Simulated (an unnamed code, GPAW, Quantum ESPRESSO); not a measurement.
# Bands by layer and vacuum level of the (110) face of bcc Li (6-atom slab), part 2 of 6

How far below the vacuum do the levels of the (110) face of bcc Li (6-atom slab) lie, and where along the normal do they sit?

unnamed code, Quantum ESPRESSO 7.5 and GPAW 26.7.0; DFT, PBEsol, plane-wave PAW, default files, scalar-relativistic (the session's first sound run).

So far. Step 2 (The crystal that the slab is cut from): At the Fermi level the DOS is 0.48 states/eV a cell.

## (4) Layer-resolved bands, DOS and potential

This is the main run. States are solved along the surface zone's path and weighed by where they lie along the normal, since photoemission sees the top layers.

Contents of input.yaml:

```yaml
crystal:
  lattice:
    - [3.0391429495, 0.0, 0.0]
    - [-4.0521905993, 2.8653314514, 0.0]
    - [0.0, 0.0, 26.4072491361]
  atoms:
    - { symbol: Li, position: [1.0, 1.0, 0.7238392013] }
    - { symbol: Li, position: [1.0, 0.5, 0.6370444334] }
    - { symbol: Li, position: [1.0, 1.0, 0.546984254] }
    - { symbol: Li, position: [1.0, 0.5, 0.453015746] }
    - { symbol: Li, position: [1.0, 1.0, 0.3629555666] }
    - { symbol: Li, position: [1.0, 0.5, 0.2761607987] }
kpoints:
  mp_grid: { grid: [20, 20, 1] }
scf:
  occupations: { method: fermi_dirac, width: 0.05 }
  n_extra_bands: 9
hamiltonian:
  xc: pbesol
  pseudopotentials: { kind: paw }
output:
  forces: true
  write_potential: true
  volumetric_format: []
  efg: { contact_densities: true }
  dos:
    projected: true
    de: 0.05
    e_range: [-30, 12]
    method: { smearing: { sigma: 0.15, scheme: gaussian } }
  eigenstates:
    kpoints:
      - [0.5, 0.0, 0.0]
      - [0.45833333, 0.0, 0.0]
      - [0.41666667, 0.0, 0.0]
      - [0.375, 0.0, 0.0]
      - [0.33333333, 0.0, 0.0]
      - [0.29166667, 0.0, 0.0]
      # [... 32 more points ...]
      - [0.05, 0.05, 0.0]
      - [0.025, 0.025, 0.0]
    e_range: [-8.0, 4.0]
    unfold:
      supercell_matrix: [[1, 0, 0], [0, 1, 0], [0, 0, 1]]
      layers:
        axis: 3
        edges: [0.124687, 0.407985, 0.408085, 0.591914, 0.592014, 0.875313]
```

Run with:

```bash
$ dft run input.yaml --threads 4 --pin off --max-ram 12288MiB --backend cpu --events-out ev --progress --plain --runs-dir out
```

Numbers of over 12 decimals in the logs are rounded to 6 here.

Output:

```text
[...]
Crystal: 6 atoms, lattice volume = 229.958 Å³
Basis set: ecut = 420 eV, 4469 PW (Γ), exchange–correlation on 48×72×360 points (8 copies of the dense FFT grid, shifted against one another)
Bands: 18, of which v1, the nominal top of the filled ones, is band 9 counted from 1 (8 counted from 0)
Symmetry: 8 space group operations
[...]
k-points: 111 of 400
[...]
SCF iter   1: F=—  HF=-1217.455613 eV  |F-HF|=—  |Δ(HF+E_count)|=         —  Δρ=1.17e-3  dr2=3.80e-3  ethr=1.77e-3  ⟨swp⟩=6.5  Hψ=11620  notcnv=0  defer=72
[...]
SCF iter   6: F=-1217.451886 eV  HF=-1217.451886 eV  |F-HF|=9.00e-9  |Δ(HF+E_count)|=   2.26e-8  Δρ=6.63e-7  dr2=4.08e-9  ethr=5.56e-10  ⟨swp⟩=13.7  Hψ=12081  notcnv=0
SCF 1 converged in 6 iterations: F = -1217.451886 eV  dr2 = 4.08e-9
[...]
SCF converged after 6 iterations
Free energy (F): -1217.451886 eV
[...]
Internal energy: -1217.427972 eV  (E = F + TS)
E sigma→0 (E₀):  -1217.439929 eV
Entropy (-TS):   -0.023914 eV (-3.986 meV/atom)
Fermi energy:    -0.828088 eV
[...]
--- Forces (eV/Å), atoms counted from 1 ---
  atom   1  Li     0.00000000     0.00000000     0.00474427
  atom   2  Li     0.00000000     0.00000000     0.00683247
  atom   3  Li    -0.00000000     0.00000000    -0.05371158
  atom   4  Li     0.00000000     0.00000000     0.05371158
  atom   5  Li    -0.00000000    -0.00000000    -0.00683247
  atom   6  Li    -0.00000000    -0.00000000    -0.00474427
  max |Σ_I F_I| component: 2.60e-18 eV/Å
[...]
atom   1  Li V_zz =    +0.099059   η = 0.0463   by run symmetry: allowed
            electrostatic potential = -158.624813 V   contact ρ = 93.330543 e/Å³
  atom   2  Li V_zz =    -0.014901   η = 0.1163   by run symmetry: allowed
            electrostatic potential = -159.089477 V   contact ρ = 93.257096 e/Å³
  atom   3  Li V_zz =    +0.004656   η = 0.3033   by run symmetry: allowed
            electrostatic potential = -159.004045 V   contact ρ = 93.251809 e/Å³
  atom   4  Li V_zz =    +0.004656   η = 0.3033   by run symmetry: allowed
            electrostatic potential = -159.004045 V   contact ρ = 93.251809 e/Å³
  atom   5  Li V_zz =    -0.014901   η = 0.1163   by run symmetry: allowed
            electrostatic potential = -159.089477 V   contact ρ = 93.257096 e/Å³
  atom   6  Li V_zz =    +0.099059   η = 0.0463   by run symmetry: allowed
            electrostatic potential = -158.624813 V   contact ρ = 93.330543 e/Å³
--- Band table (eV; the first three rows and the last of 111) ---
  k-point 0: bands = [... 5 lower, -46.7639, -4.2694, -4.0014, -3.4423, -2.6742, -1.7613, -0.8501, -0.3904, ... 5 higher]
  k-point 1: bands = [... 5 lower, -46.7637, -4.2351, -3.9673, -3.4078, -2.6392, -1.7242, -0.8092, -0.3453, ... 5 higher]
  k-point 2: bands = [... 5 lower, -46.7632, -4.1323, -3.8651, -3.3046, -2.5346, -1.6136, -0.6871, -0.2101, ... 5 higher]
  k-point 110: bands = [... 5 lower, -46.7506, -0.5813, -0.2860, 0.4318, 1.3787, 2.2331, 2.3813, 2.6565, ... 5 higher]
```

Elapsed: 6.7 s, on 4 threads of AMD EPYC 7R43, shared host; peak memory 0.79 GiB; 25 s of CPU time.

Numbers from this step:

| Property | Result |
| --- | --- |
| free energy | -1217.4519 eV |
| energy at zero smearing | -1217.4399 eV |
| smearing term TS | 0.02391 eV |
| Fermi energy | -0.8281 eV |
| share of occupied states in no projected shell | 0.0909 of the occupied states in the window |
| DOS at the Fermi level | 2.893 states/eV/cell |
| work function, upper face | 3.171 eV |
| work function, lower face | 3.171 eV |

A(k,E), total over k along the path and E. Zero: Fermi level.

Ten even steps from '0' (0.0 eV⁻¹) to '9' (8.4 eV⁻¹), each cell a mean:
```
124310000000000011100000000000
115110000010000100100100000000
123110000110001001111110000110
123101000211012110153111001110
221111212113131001132112122022
100101122112941211222111221117
000211000112132112201111001112
000121111112012112101111111121
000011000121001332000211001120
000021121120000000000121211210
000002101210000000000022112200
000002221200000000000012222100
000000233000000000000002331000
000000000000000000000000000000
000000000000000000000000000000
000000000000000000000000000000
000000000000000000000000000000
000000000000000000000000000000
000000000000000000000000000000
000000000000000000000000000000
000000000000000000000000000000
000000000000000000000000000000
```
Columns: k along the path (Å⁻¹) from 0 to 6.74 (not evenly spaced); rows upwards: E (eV) from -7.7 to 2.65.

A(k,E), top over k along the path and E. Zero: Fermi level.

Ten even steps from '0' (0.00 eV⁻¹) to '9' (2.80 eV⁻¹), each cell a mean:
```
124310000000000012100000000000
115210000010000110100100000000
113111000110001001111110000210
123112000211012210153121001110
321111222113141001132112222122
100211222112941110222111221116
000211000112132111201111001112
000121121112013112101111221121
000011000121001332000311001120
000021121120000000000121211210
000002101210000000000021011200
000002222200000000000012223000
000000232000000000000001331000
000000000000000000000000000000
000000000000000000000000000000
000000000000000000000000000000
000000000000000000000000000000
000000000000000000000000000000
000000000000000000000000000000
000000000000000000000000000000
000000000000000000000000000000
000000000000000000000000000000
```
Columns: k along the path (Å⁻¹) from 0 to 6.74 (not evenly spaced); rows upwards: E (eV) from -7.7 to 2.65.

A(k,E), middle over k along the path and E. Zero: Fermi level.

Values in eV⁻¹, 12 rows by 16 columns, each cell a mean:
```
0.51 1.04 0.20 0.01 0.01 0.12 0.06 0.08 0.25 0.28 0.16 0.18 0.02 0.01 0.09 0.07
0.48 0.72 0.27 0.08 0.07 0.32 0.10 0.35 0.28 0.31 0.66 0.36 0.14 0.02 0.25 0.20
0.55 0.45 0.29 0.30 0.30 0.25 0.89 0.70 0.33 0.43 1.00 0.31 0.27 0.31 0.23 0.71
0.06 0.26 0.37 0.25 0.24 0.40 1.01 0.71 0.48 0.53 0.39 0.52 0.28 0.21 0.33 0.83
0.01 0.07 0.54 0.34 0.33 0.51 0.21 0.39 0.64 0.46 0.05 0.49 0.36 0.33 0.41 0.39
0.01 0.01 0.45 0.47 0.47 0.48 0.03 0.03 0.10 0.03 0.01 0.34 0.50 0.46 0.56 0.08
0.00 0.01 0.13 0.65 0.66 0.22 0.01 0.01 0.01 0.01 0.01 0.08 0.61 0.66 0.40 0.01
0.00 0.00 0.01 0.18 0.19 0.02 0.01 0.01 0.01 0.00 0.00 0.01 0.10 0.27 0.03 0.01
0.00 0.00 0.01 0.01 0.02 0.01 0.00 0.00 0.00 0.00 0.00 0.00 0.01 0.02 0.01 0.00
0.00 0.00 0.00 0.01 0.01 0.00 0.00 0.00 0.00 0.00 0.00 0.00 0.01 0.01 0.00 0.00
0.00 0.00 0.00 0.00 0.00 0.00 0.00 0.00 0.00 0.00 0.00 0.00 0.00 0.00 0.00 0.00
0.00 0.00 0.00 0.00 0.00 0.00 0.00 0.00 0.00 0.00 0.00 0.00 0.00 0.00 0.00 0.00
```
Columns: k along the path (Å⁻¹) from 0 to 6.74 (not evenly spaced); rows upwards: E (eV) from -7.7 to 2.65.

Peaks of A(k,E) at the labelled points: for each region the eleven nearest the zero at most, each over 6 % of that point's highest, and the highest may be left out; weight and spread sum the levels within three half widths or 0.3 eV, so near peaks share levels. Peaks of the spectral function, the first 40 of 51 rows:

| point | weight on | E (eV) | A (1/eV) | weight near the peak | rms spread of levels (eV) |
| --- | --- | --- | --- | --- | --- |
| (½,0) | total | 0.26 | 3.537 | 2 | 0.148 |
| (½,0) | total | 0.54 | 3.602 | 2 | 0.148 |
| (½,0) | total | 1.26 | 3.34 | 1 | 0 |
| (½,0) | total | 2.2 | 3.334 | 1 | 0 |
| (½,0) | top | 0.26 | 1.032 | 0.717 | 0.144 |
| (½,0) | top | 0.54 | 1.527 | 0.717 | 0.144 |
| (½,0) | top | 1.26 | 0.986 | 0.292 | 0 |
| (½,0) | top | 2.2 | 1.05 | 0.314 | 0 |
| (½,0) | middle | 0.24 | 1.485 | 0.451 | 0 |
| (½,0) | middle | 0.52 | 0.548 | 0.565 | 0.118 |
| (½,0) | middle | 1.26 | 1.367 | 0.416 | 0 |
| (½,0) | middle | 2.2 | 1.232 | 0.371 | 0 |
| Γ | total | -3.44 | 3.645 | 2 | 0.134 |
| Γ | total | -3.18 | 3.703 | 2 | 0.134 |
| Γ | total | -2.62 | 3.393 | 1 | 0 |
| Γ | total | -1.84 | 3.31 | 1 | 0 |
| Γ | total | -0.94 | 3.288 | 1 | 0 |
| Γ | total | -0.02 | 3.392 | 1 | 0 |
| Γ | total | 0.44 | 3.365 | 1 | 0 |
| Γ | top | -3.44 | 0.993 | 0.682 | 0.129 |
| Γ | top | -3.18 | 1.506 | 0.682 | 0.129 |
| Γ | top | -2.62 | 1.07 | 0.312 | 0 |
| Γ | top | -1.84 | 1.106 | 0.334 | 0 |
| Γ | top | -0.94 | 1.138 | 0.346 | 0 |
| Γ | top | -0.02 | 1.461 | 0.436 | 0 |
| Γ | top | 0.44 | 1.251 | 0.37 | 0 |
| Γ | middle | -3.44 | 1.655 | 0.635 | 0.111 |
| Γ | middle | -3.18 | 0.689 | 0.635 | 0.111 |
| Γ | middle | -2.62 | 1.251 | 0.376 | 0 |
| Γ | middle | -1.84 | 1.094 | 0.331 | 0 |
| Γ | middle | -0.94 | 1.001 | 0.307 | 0 |
| Γ | middle | -0.02 | 0.44 | 0.121 | 0 |
| Γ | middle | 0.44 | 0.825 | 0.251 | 0 |
| (0,½) | total | 0.04 | 10.21 | 6 | 0.132 |
| (0,½) | total | 0.24 | 8.366 | 4 | 0.097 |
| (0,½) | top | 0.04 | 3.329 | 2.006 | 0.134 |
| (0,½) | top | 0.24 | 2.93 | 1.364 | 0.097 |
| (0,½) | middle | 0.04 | 3.551 | 1.986 | 0.128 |
| (0,½) | middle | 0.24 | 2.503 | 1.27 | 0.096 |
| (½,½) | total | 0.04 | 10.21 | 6 | 0.132 |

* holds the states left over by the projection beside any projected weight of its own. DOS against E, zero at the Fermi level; read off at these points; values in states/eV/cell:

| E (eV) | total | Li 2s | Li 2p* |
| --- | --- | --- | --- |
| -5.28 | 0 | 0 | 0 |
| -4.97 | 0 | 0 | 0 |
| -4.67 | 0 | 0 | 0 |
| -4.28 | 0 | 0 | 0 |
| -3.98 | 0 | 0 | 0 |
| -3.67 | 0.00813 | 0.00811 | 2.0e-5 |
| -3.38 | 0.369 | 0.368 | 0.00112 |
| -3.08 | 0.879 | 0.873 | 0.00527 |
| -2.67 | 1.14 | 1.13 | 0.0131 |
| -2.38 | 1.49 | 1.46 | 0.0260 |
| -2.08 | 1.45 | 1.41 | 0.0365 |
| -1.77 | 1.79 | 1.73 | 0.0634 |
| -1.48 | 2.03 | 1.94 | 0.0985 |
| -1.07 | 2.09 | 1.93 | 0.162 |
| -0.78 | 2.47 | 2.20 | 0.271 |
| -0.47 | 2.34 | 1.98 | 0.354 |
| -0.17 | 2.74 | 2.09 | 0.650 |
| 0.03 | 2.92 | 2.02 | 0.902 |
| 0.23 | 3.63 | 2.09 | 1.53 |
| 0.33 | 3.83 | 1.98 | 1.84 |
| 0.53 | 3.64 | 1.63 | 2.01 |
| 0.82 | 3.46 | 1.23 | 2.22 |
| 1.12 | 2.71 | 0.860 | 1.85 |
| 1.43 | 2.43 | 0.583 | 1.85 |
| 1.82 | 1.73 | 0.353 | 1.37 |
| 2.12 | 1.14 | 0.166 | 0.974 |
| 2.42 | 1.10 | 0.116 | 0.979 |
| 2.73 | 0.958 | 0.124 | 0.833 |
| 3.02 | 3.58 | 1.30 | 2.28 |
| 3.23 | 5.37 | 2.21 | 3.16 |
| 3.42 | 4.91 | 1.46 | 3.45 |
| 3.73 | 4.29 | 0.958 | 3.33 |
| 4.03 | 3.75 | 0.647 | 3.10 |

Sums over each group's atoms; a table of it gives point samples, which can step over narrow peaks. The DOS of the group by E, zero at the Fermi level; values in states/eV:

| E (eV) | other layers: Li 2s | layer 1: Li 2s | layer 2: Li 2s | layer 3: Li 2s | middle: Li 2s |
| --- | --- | --- | --- | --- | --- |
| -5.22 | 0 | 0 | 0 | 0 | 0 |
| -4.83 | 0 | 0 | 0 | 0 | 0 |
| -4.42 | 0 | 0 | 0 | 0 | 0 |
| -4.03 | 0 | 0 | 0 | 0 | 0 |
| -3.83 | 7.4e-5 | 1.7e-5 | 5.7e-5 | 7.4e-5 | 7.4e-5 |
| -3.42 | 0.0712 | 0.0168 | 0.0544 | 0.0672 | 0.0672 |
| -3.02 | 0.316 | 0.0951 | 0.221 | 0.141 | 0.141 |
| -2.62 | 0.406 | 0.154 | 0.252 | 0.192 | 0.192 |
| -2.23 | 0.467 | 0.208 | 0.259 | 0.242 | 0.242 |
| -1.82 | 0.536 | 0.274 | 0.262 | 0.301 | 0.301 |
| -1.62 | 0.598 | 0.323 | 0.276 | 0.318 | 0.318 |
| -1.23 | 0.595 | 0.325 | 0.270 | 0.313 | 0.313 |
| -0.82 | 0.721 | 0.384 | 0.337 | 0.333 | 0.333 |
| -0.42 | 0.709 | 0.384 | 0.325 | 0.325 | 0.325 |
| -0.03 | 0.707 | 0.392 | 0.315 | 0.311 | 0.311 |
| 0.38 | 0.651 | 0.332 | 0.319 | 0.283 | 0.283 |
| 0.57 | 0.557 | 0.287 | 0.269 | 0.231 | 0.231 |
| 0.97 | 0.358 | 0.179 | 0.179 | 0.170 | 0.170 |
| 1.38 | 0.235 | 0.121 | 0.114 | 0.104 | 0.104 |
| 1.77 | 0.123 | 0.0656 | 0.0576 | 0.0569 | 0.0569 |
| 2.17 | 0.0596 | 0.0328 | 0.0268 | 0.0200 | 0.0200 |
| 2.58 | 0.0523 | 0.0268 | 0.0255 | 0.0212 | 0.0212 |
| 2.77 | 0.0561 | 0.0315 | 0.0246 | 0.0192 | 0.0192 |
| 3.17 | 0.810 | 0.514 | 0.296 | 0.260 | 0.260 |
| 3.58 | 0.390 | 0.192 | 0.198 | 0.220 | 0.220 |
| 3.98 | 0.223 | 0.122 | 0.102 | 0.134 | 0.134 |

This run's widths, added to any smearing of the DOS itself: Gaussian 0.2 eV, Lorentzian 0.1 eV plus 0.05 an eV of depth. Table of intensity by binding energy, zero at the Fermi level; values in % of the maximum within 13 eV:

| binding energy (eV) | 21.2 eV | 40.8 eV | 60 eV | 1486.7 eV | 9251.7 eV |
| --- | --- | --- | --- | --- | --- |
| -1.43 | 0.998 | 0.970 | 0.970 | 1.02 | 1.03 |
| -1.12 | 1.35 | 1.31 | 1.31 | 1.37 | 1.38 |
| -0.93 | 1.71 | 1.67 | 1.67 | 1.73 | 1.74 |
| -0.62 | 2.72 | 2.67 | 2.67 | 2.73 | 2.75 |
| -0.33 | 5.90 | 5.83 | 5.82 | 5.84 | 5.85 |
| -0.12 | 20.9 | 20.7 | 20.7 | 20.3 | 20.2 |
| -0.03 | 45.4 | 45.1 | 45.0 | 44.0 | 43.8 |
| 0.17 | 91.9 | 91.5 | 91.3 | 89.6 | 89.3 |
| 0.47 | 97.5 | 97.1 | 97.1 | 96.9 | 96.9 |
| 0.68 | 99.9 | 99.9 | 99.9 | 100.0 | 99.9 |
| 0.97 | 89.1 | 88.0 | 88.0 | 91.1 | 91.8 |
| 1.27 | 82.0 | 80.7 | 80.8 | 84.7 | 85.6 |
| 1.48 | 80.7 | 78.9 | 79.0 | 84.0 | 85.1 |
| 1.77 | 72.9 | 70.1 | 70.2 | 76.6 | 77.8 |
| 2.08 | 61.7 | 57.2 | 57.3 | 66.0 | 67.4 |
| 2.38 | 55.9 | 50.8 | 50.9 | 60.5 | 62.1 |
| 2.58 | 48.8 | 43.1 | 43.2 | 53.5 | 55.1 |
| 2.88 | 37.0 | 30.6 | 30.7 | 41.6 | 43.3 |
| 3.17 | 24.8 | 19.4 | 19.4 | 28.8 | 30.4 |
| 3.38 | 14.8 | 11.1 | 11.1 | 17.6 | 18.8 |
| 3.67 | 5.14 | 4.00 | 4.01 | 6.05 | 6.42 |
| 3.98 | 2.36 | 1.97 | 1.97 | 2.68 | 2.80 |
| 4.17 | 1.71 | 1.46 | 1.46 | 1.91 | 1.99 |
| 4.47 | 1.19 | 1.03 | 1.03 | 1.31 | 1.36 |
| 4.78 | 0.890 | 0.783 | 0.785 | 0.978 | 1.01 |
| 4.97 | 0.755 | 0.669 | 0.670 | 0.827 | 0.853 |
| 5.28 | 0.607 | 0.542 | 0.542 | 0.662 | 0.682 |

Maxima picked by a test of local sharpness, so broad peaks and shoulders can be missing; peaks within 0.45 eV of a curve's cut are left out. Valence peaks, by row:

| photon energy (eV) | binding energy (eV) | height (% of the maximum within 13 eV) | main shell | its share (%) |
| --- | --- | --- | --- | --- |
| 21.2 | 0.65 | 100 | Li 2s | 97.87 |
| 21.2 | 0.35 | 98.36 | Li 2s | 96.76 |
| 40.8 | 0.65 | 100 | Li 2s | 98.98 |
| 40.8 | 0.3 | 97.92 | Li 2s | 98.32 |
| 60 | 0.65 | 100 | Li 2s | 99.23 |
| 60 | 0.35 | 97.79 | Li 2s | 98.82 |
| 1487 | 0.7 | 100 | Li 2s | 99.96 |
| 9252 | 0.7 | 100 | Li 2s | 99.99 |

The planar mean, electrostatic potential oscillates, so the rows of the table below give means over windows of 2.35 Å about each position, cut where the curve ends. Its maxima inside the range that stand out by 2 % of the span (Å: eV): 8.5: 1.49, 10.7: 1.69, 13.2: 1.90, 15.7: 1.69, 17.9: 1.49. Its minima: 7.3: -4.25, 9.5: -3.93, 12.0: -3.96, 14.4: -3.96, 16.9: -3.93, 19.1: -4.25.

From the Fermi level. Planar mean, electrostatic potential against z; means over each step:

z (Å), planar mean, electrostatic potential (eV) and a bar from the least value:
```
     1.18       3.17 ##############################
     3.53       3.15 ##############################
     5.88       1.40 #################
     8.23      -0.97 
    10.58      -0.65 ##
    12.93      -0.42 ####
    15.28      -0.68 ##
    17.63      -0.87 #
    19.98      -0.21 #####
    22.33       3.10 #############################
    24.68       3.17 ##############################
```

Recipe: projected DOS times atomic cross section and asymmetry factor (linear light, 54.7° from the polarisation), occupied states only, Fermi edge at 20 K, a Lorentzian width of 0.1 eV growing by 0.05 eV per eV of binding energy, and a resolution of 0.2 eV. Each atom is damped by exp[−depth/(λ cos θ)], θ = 75° from the normal, λ from the universal curve. Curves are cut 10 eV under the photon energy, above any shell that the free atom's threshold puts out of reach, or at the lower edge of the window: 5.3 eV at 21.2 eV, 5.3 eV at 40.8 eV, 5.3 eV at 60 eV, 5.3 eV at 1486.7 eV and 5.3 eV at 9251.7 eV. A star in tables and legends marks shells that hold the states left over by the projection (9.1 % of the filled ones), a stand-in for orbitals that the files don't project on. Matrix elements of the solid and inelastic losses aren't modelled, nor non-dipole terms, which matter above 3 keV.

Share of each shell in the spectrum's area (%), by photon energy:

| shell | 21.2 eV | 40.8 eV | 60 eV | 1486.7 eV | 9251.7 eV |
| --- | --- | --- | --- | --- | --- |
| Li 2s | 98.4 | 99.2 | 99.4 | 100.0 | 100.0 |
| Li 2p* | 1.6 | 0.8 | 0.6 | 0.0 | 0.0 |

Cross sections used, in Mb an electron:

| shell | 21.2 eV | 40.8 eV | 60 eV | 1486.7 eV | 9251.7 eV |
| --- | --- | --- | --- | --- | --- |
| Li 2s | 0.47 | 0.14 | 0.060 | 1.1e-5 | 2.9e-8 |
| Li 2p* | 0.075 | 0.011 | 0.0036 | 3.3e-8 | 1.3e-11 |

Regions along c: top from 15.6 to 23.1 Å, middle from 10.8 to 15.6 Å.

States with weight above 0.08 nearest the zero at (½,0) of the zone, within the window kept, -3.4 to 2.6 eV (levels that the program groups as degenerate share a row):

| E (eV) | weight, total | weight, top | weight, middle |
| --- | --- | --- | --- |
| 0.25 | 1.00 | 0.27 | 0.45 |
| 0.54 | 1.00 | 0.44 | 0.11 |
| 1.26 | 1.00 | 0.29 | 0.42 |
| 2.21 | 1.00 | 0.31 | 0.37 |

States with weight above 0.08 nearest the zero at Γ of the zone, within the window kept, -3.4 to 2.6 eV (levels that the program groups as degenerate share a row):

| E (eV) | weight, total | weight, top | weight, middle |
| --- | --- | --- | --- |
| -3.44 | 1.00 | 0.25 | 0.49 |
| -3.17 | 1.00 | 0.43 | 0.14 |
| -2.61 | 1.00 | 0.31 | 0.38 |
| -1.85 | 1.00 | 0.33 | 0.33 |
| -0.93 | 1.00 | 0.35 | 0.31 |
| -0.02 | 1.00 | 0.44 | 0.12 |
| 0.44 | 1.00 | 0.37 | 0.25 |

States with weight above 0.08 nearest the zero at (0,½) of the zone, within the window kept, -3.4 to 2.6 eV (levels that the program groups as degenerate share a row):

| E (eV) | weight, total | weight, top | weight, middle |
| --- | --- | --- | --- |
| -0.07 | 2.00 | 0.64 | 0.72 |
| 0.06 | 2.00 | 0.64 | 0.71 |
| 0.26 | 2.00 | 0.72 | 0.56 |

States with weight above 0.08 nearest the zero at (½,½) of the zone, within the window kept, -3.4 to 2.6 eV (levels that the program groups as degenerate share a row):

| E (eV) | weight, total | weight, top | weight, middle |
| --- | --- | --- | --- |
| -0.07 | 2.00 | 0.64 | 0.72 |
| 0.06 | 2.00 | 0.64 | 0.71 |
| 0.26 | 2.00 | 0.72 | 0.56 |

The largest force component on a free atom is 0.007 eV/Å, so the atoms are at rest for these settings too. At the Fermi level the DOS is 2.89 states/eV a cell.

(Part 2 of 6 ends here.)

[Logs are printed without paths, hosts, clocks, repeated set-up lines and the standing remarks that a program may print on its own settings, such as how far it seeks lower states.]

[Hosts, paths, dates, database ids (printed as entryN), source tags and the programs' standing remarks are cut or masked in the printed files.]

[Maps of the electrostatic potential energy from the unnamed code leave out the sawtooth potential of an applied field or a dipole correction, so their vacuum need not be flat; work functions include it.]
